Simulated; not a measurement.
# Angle-resolved view of monolayer T-CdI2, part 3 of 4

Wanted: the bands by layer, the work function or ionisation potential, and valence spectra of monolayer T-CdI2. Spin–orbit coupling is left out of the bands unless a step names it.

DFT, LDA, plane-wave PAW, default files, scalar-relativistic (the session's first sound run).

So far, gap on the k-mesh (eV): step 2 (the crystal that the slab is cut from) 2.21.

### 4. Bands by layer (continued)

From the valence-band maximum. The planar mean, electrostatic potential by z:

```
z (Å)  planar mean, electrostatic potential (eV)
    0                                       6.54
    1                                       6.54
    2                                       6.54
    3                                       6.54
    4                                       6.53
    5                                       6.51
    6                                       6.03
    7                                      0.521
    8                                      -1.05
    9                                      -2.23
   10                                      -1.56
   11                                      0.203
   12                                       4.77
   13                                       6.45
   14                                       6.53
   15                                       6.54
   16                                       6.54
   17                                       6.54
   18                                       6.54
```

Recipe: projected DOS times atomic cross section and asymmetry factor (unpolarised light, 60° from the beam), occupied states only, Fermi edge at 300 K, a Lorentzian width of 0.2 eV growing by 0.08 eV per eV of binding energy, and a resolution of 0.15 eV. Each atom is damped by exp[−depth/(λ cos θ)], θ = 75° from the normal, λ from the universal curve. Curves are cut 10 eV under the photon energy, above any shell that the free atom's threshold puts out of reach, or at the lower edge of the window: 10.5 eV at 21.2 eV, 14 eV at 100 eV, 14 eV at 1486.7 eV, 14 eV at 5950 eV and 14 eV at 9251.7 eV. A star in tables and legends marks shells that hold the states left over by the projection (1.0 % of the filled ones), a stand-in for orbitals that the files don't project on. Matrix elements of the solid and inelastic losses aren't modelled, nor non-dipole terms, which matter above 3 keV.

How the area divides among the shells (%):

```
shell  21.2 eV  100 eV  1486.7 eV  5950 eV  9251.7 eV
 I 5s      0.0    19.8       10.5     27.5       36.2
 I 5p     74.7    26.0       22.8     40.6       42.0
Cd 5s      0.0     1.0        0.8      2.2        2.8
Cd 4d     25.1    53.1       65.7     29.6       19.0
```

Regions along c: top from 10.5 to 14.9 Å, middle from 8.4 to 10.1 Å.

States with weight above 0.08 nearest the zero at K of the zone, within the window kept, -4.0 to 6.4 eV (levels that the program groups as degenerate share a row):

```
E (eV)  weight, total  weight, top  weight, middle
 -3.96           1.00         0.20            0.38
 -2.46           2.00         0.54            0.60
 -2.08           1.00         0.35            0.10
 -0.51           2.00         0.63            0.46
  3.29           1.00         0.27            0.36
  6.33           2.00         0.51            0.79
```

States with weight above 0.08 nearest the zero at Γ of the zone, within the window kept, -4.0 to 6.4 eV (levels that the program groups as degenerate share a row):

```
E (eV)  weight, total  weight, top  weight, middle
 -3.32           1.00         0.24            0.41
 -0.74           1.00         0.29            0.25
 -0.35           2.00         0.67            0.26
 -0.01           2.00         0.67            0.30
  2.85           1.00         0.22            0.35
  4.29           1.00         0.26            0.24
  6.11           1.00         0.27            0.06
  6.12           2.00         0.33            0.97
  6.13           1.00         0.37            0.06
```

States with weight above 0.08 nearest the zero at M of the zone, within the window kept, -4.0 to 6.4 eV (levels that the program groups as degenerate share a row):

```
E (eV)  weight, total  weight, top  weight, middle
 -4.03           1.00         0.22            0.37
 -3.02           1.00         0.29            0.23
 -1.51           1.00         0.29            0.22
 -1.50           1.00         0.30            0.27
 -0.36           1.00         0.28            0.29
 -0.15           1.00         0.36            0.11
  2.48           1.00         0.24            0.38
  5.05           1.00         0.28            0.23
  6.33           1.00         0.31            0.26
```

The largest force component on a free atom is 0.084 eV/Å. The relaxation held a dispersion term that this run leaves out, so the two needn't agree; the term doesn't enter the levels.

### 5. With PBEsol

This step: DFT, PBEsol, plane-wave PAW, default files, scalar-relativistic.

The run is repeated with PBEsol on the same cell, to see how much the levels hang on the functional.

The input, input.yaml:

```yaml
crystal:
  lattice:
    - [4.2440000002, 0.0, 0.0]
    - [-2.1220000001, 3.6754118138, 0.0]
    - [0.0, 0.0, 18.4185256]
  atoms:
    - { symbol: I, position: [0.3333333333, 0.6666666667, 0.5888002661] }
    - { symbol: Cd, position: [0.0, 0.0, 0.5] }
    - { symbol: I, position: [0.6666666667, 0.3333333333, 0.4111997339] }
kpoints:
  mp_grid: { grid: [6, 6, 1] }
scf:
  occupations: { method: fermi_dirac, width: 0.02 }
  n_extra_bands: 8
hamiltonian:
  xc: pbesol
  pseudopotentials: { kind: paw }
output:
  forces: true
  write_potential: true
  volumetric_format: []
  eigenstates:
    kpoints:
      - [0.33333333, 0.33333333, 0.0]
      - [0.31666667, 0.31666667, 0.0]
      - [0.3, 0.3, 0.0]
      - [0.28333333, 0.28333333, 0.0]
      - [0.26666667, 0.26666667, 0.0]
      - [0.25, 0.25, 0.0]
      # [... 40 more points ...]
      - [0.36666667, 0.26666667, 0.0]
      - [0.35, 0.3, 0.0]
    e_range: [-8.0, 6.0]
    unfold:
      supercell_matrix: [[1, 0, 0], [0, 1, 0], [0, 0, 1]]
      layers:
        axis: 3
        edges: [0.190026, 0.430399, 0.453599, 0.546401, 0.569601, 0.809974]
```

Command:

```
$ dft run input.yaml --threads 2 --pin off --max-ram 4096MiB --backend cpu --events-out ev --progress --plain --runs-dir out
```

Numbers of over 12 decimals in the logs are rounded to 6 here.

Output:

```text
[...]
Crystal: 3 atoms, lattice volume = 287.300 Å³
Basis set: ecut = 420 eV, 5563 PW (Γ), exchange–correlation on 60×60×250 points (8 copies of the dense FFT grid, shifted against one another)
Bands: 35, of which v1, the nominal top of the filled ones, is band 27 counted from 1 (26 counted from 0)
Symmetry: 12 space group operations
[...]
k-points: 7 of 36
[...]
SCF iter   1: F=—  HF=-23050.281080 eV  |F-HF|=—  |Δ(HF+E_count)|=         —  Δρ=2.14e-3  dr2=1.67e-2  ethr=1.77e-3  ⟨swp⟩=12.6  Hψ=1397  notcnv=0
[...]
SCF iter   8: F=-23050.277265 eV  HF=-23050.277265 eV  |F-HF|=2.30e-9  |Δ(HF+E_count)|=   1.71e-8  Δρ=5.34e-7  dr2=2.48e-9  ethr=7.62e-12  ⟨swp⟩=10.3  Hψ=1500  notcnv=0
SCF 1 converged in 8 iterations: F = -23050.277265 eV  dr2 = 2.48e-9
[...]
SCF converged after 8 iterations
an eigenvalue changed by more than its tolerance at an iteration that met the thresholds in force, so the SCF went on 2 times, its first undamped step at iteration 7: the last check found none over its tolerance
Free energy (F): -23050.277265 eV
[...]
Internal energy: -23050.277265 eV  (E = F + TS)
E sigma→0 (E₀):  -23050.277265 eV
Fermi energy:    -0.437638 eV
[...]
--- Forces (eV/Å), atoms counted from 1 ---
  atom   1  I      0.00000000     0.00000000     0.29921925
  atom   2  Cd    -0.00000000     0.00000000     0.00000000
  atom   3  I     -0.00000000    -0.00000000    -0.29921925
  max |Σ_I F_I| component: 4.63e-18 eV/Å
--- Band table (eV; the first three rows and the last of 7) ---
  k-point 0: bands = [... 23 lower, -2.0921, -2.0921, -1.7580, -1.7580, 1.2610, 2.6224, 4.2740, 4.3370, ... 4 higher]
  k-point 1: bands = [... 23 lower, -2.4718, -2.4403, -2.3455, -1.7413, 1.7851, 3.3048, 4.0581, 4.4876, ... 4 higher]
  k-point 2: bands = [... 23 lower, -3.1821, -3.0193, -2.1551, -1.8362, 1.2527, 3.4869, 4.5252, 5.2564, ... 4 higher]
  k-point 6: bands = [... 23 lower, -4.2016, -3.8115, -2.2436, -2.2436, 1.6499, 4.6540, 4.6540, 6.0612, ... 4 higher]
```

Wall time 24 s (2 threads of Arm Neoverse N1, shared host); peak memory 0.58 GiB; 46 s of CPU time.

This step gave:

```
free energy                                                         : -23050.2773 eV
Fermi energy                                                        : -0.4376 eV
gap on the k-mesh                                                   : 2.591 eV
ionisation potential, upper face                                    : 6.364 eV
upper vacuum level less the lowest empty level (Kohn–Sham affinity) : 3.773 eV
ionisation potential, lower face                                    : 6.364 eV
```

A(k,E), total over k along the path and E. Zero: valence-band maximum.

Ten even steps from '_' (0.0 eV⁻¹) to '@' (6.3 eV⁻¹), each cell a mean:
```
====--::::----::::++**####**####--++----::::::==--::--====++
______..::::--++==::::::..::--::..________________....______
________________..::..________..::::::..::::::::::__________
____________________..::::::::______________________________
____________________________________________________________
::::..::::::::......::......::::..::::..____________..::::::
________________________..______________..::::::::::..______
____________________________________________________________
____________________________________________________________
____________________________________________________________
____________________________________________________________
--::::::------====++++@@@@@@##++----==--==++++++++====--::--
..::::::--==--::--****------++****==::______________....::..
____..::::....--==..__________..::..::==++==++====--::..____
::::::::::==--..__________________..::____________..::--::::
++====::::..__________________________..::..________::::==++
____________..::::::::::::::::::::::..______::......________
::::::::::::..________________________::::::::....::::::::::
____________________________________________________________
____________________________________________________________
____________________________________________________________
____________________________________________________________
```
Columns: k along the path (Å⁻¹) from 0 to 2.34; rows upwards: E (eV) from -6.40 to 6.51.

Peaks of A(k,E) at the labelled points: for each region the eleven nearest the zero at most, each over 6 % of that point's highest, and the highest may be left out; weight and spread sum the levels within three half widths or 0.3 eV, so near peaks share levels. Peaks of the spectral function, the first 40 of 68 rows:

```
point  weight on  E (eV)  A (1/eV)  weight near the peak  rms spread of levels (eV)
    K      total   -3.92     6.288                     1                          0
    K      total   -2.46     12.77                     2                          0
    K      total   -2.08     6.503                     1                          0
    K      total    -0.5     12.57                     2                          0
    K      total    3.38     6.231                     1                          0
    K      total     6.4     12.39                     2                          0
    K        top   -3.92     1.295                 0.206                          0
    K        top   -2.46      3.46                  0.54                          0
    K        top   -2.08     2.243                 0.348                          0
    K        top    -0.5     3.946                 0.628                          0
    K        top    3.38     1.663                 0.267                          0
    K        top     6.4     3.155                 0.509                          0
    K     middle   -3.92     2.354                 0.375                          0
    K     middle   -2.46     3.827                 0.602                          0
    K     middle   -2.08     0.695                   0.1                          0
    K     middle    -0.5     2.897                 0.461                          0
    K     middle    3.38     2.281                 0.366                          0
    K     middle     6.4     4.934                 0.796                          0
    Γ      total   -3.28     6.299                     1                          0
    Γ      total   -0.74     6.487                     1                          0
    Γ      total   -0.36     12.97                     2                          0
    Γ      total   -0.02     13.05                     2                          0
    Γ      total       3     6.386                     1                          0
    Γ      total    4.36     6.402                     1                          0
    Γ      total    6.08     11.68                     4                      0.066
    Γ      total    6.16     14.77                     4                      0.066
    Γ        top   -3.28     1.531                 0.243                          0
    Γ        top   -0.74     1.917                 0.294                          0
    Γ        top   -0.36     4.363                 0.674                          0
    Γ        top   -0.02      4.38                 0.672                          0
    Γ        top       3     1.404                  0.22                          0
    Γ        top    4.36     1.664                  0.26                          0
    Γ        top    6.08     3.291                 0.927                      0.062
    Γ        top    6.16     2.792                 0.927                      0.062
    Γ     middle   -3.28     2.597                 0.413                          0
    Γ     middle   -0.74     1.598                 0.251                          0
    Γ     middle   -0.36     1.696                 0.258                          0
    Γ     middle   -0.02     2.005                 0.308                          0
    Γ     middle       3     2.221                 0.348                          0
    Γ     middle    4.36     1.564                 0.244                          0
```

(Continued in part 4 of 4.)

[Logs are printed without paths, hosts, clocks, repeated set-up lines and the standing remarks that a program may print on its own settings, such as how far it seeks lower states.]

[Hosts, paths, dates, database ids (printed as entryN), source tags and the programs' standing remarks are cut or masked in the printed files.]

[Maps of the electrostatic potential energy from the program leave out the sawtooth potential of an applied field or a dipole correction, so their vacuum need not be flat; work functions include it.]
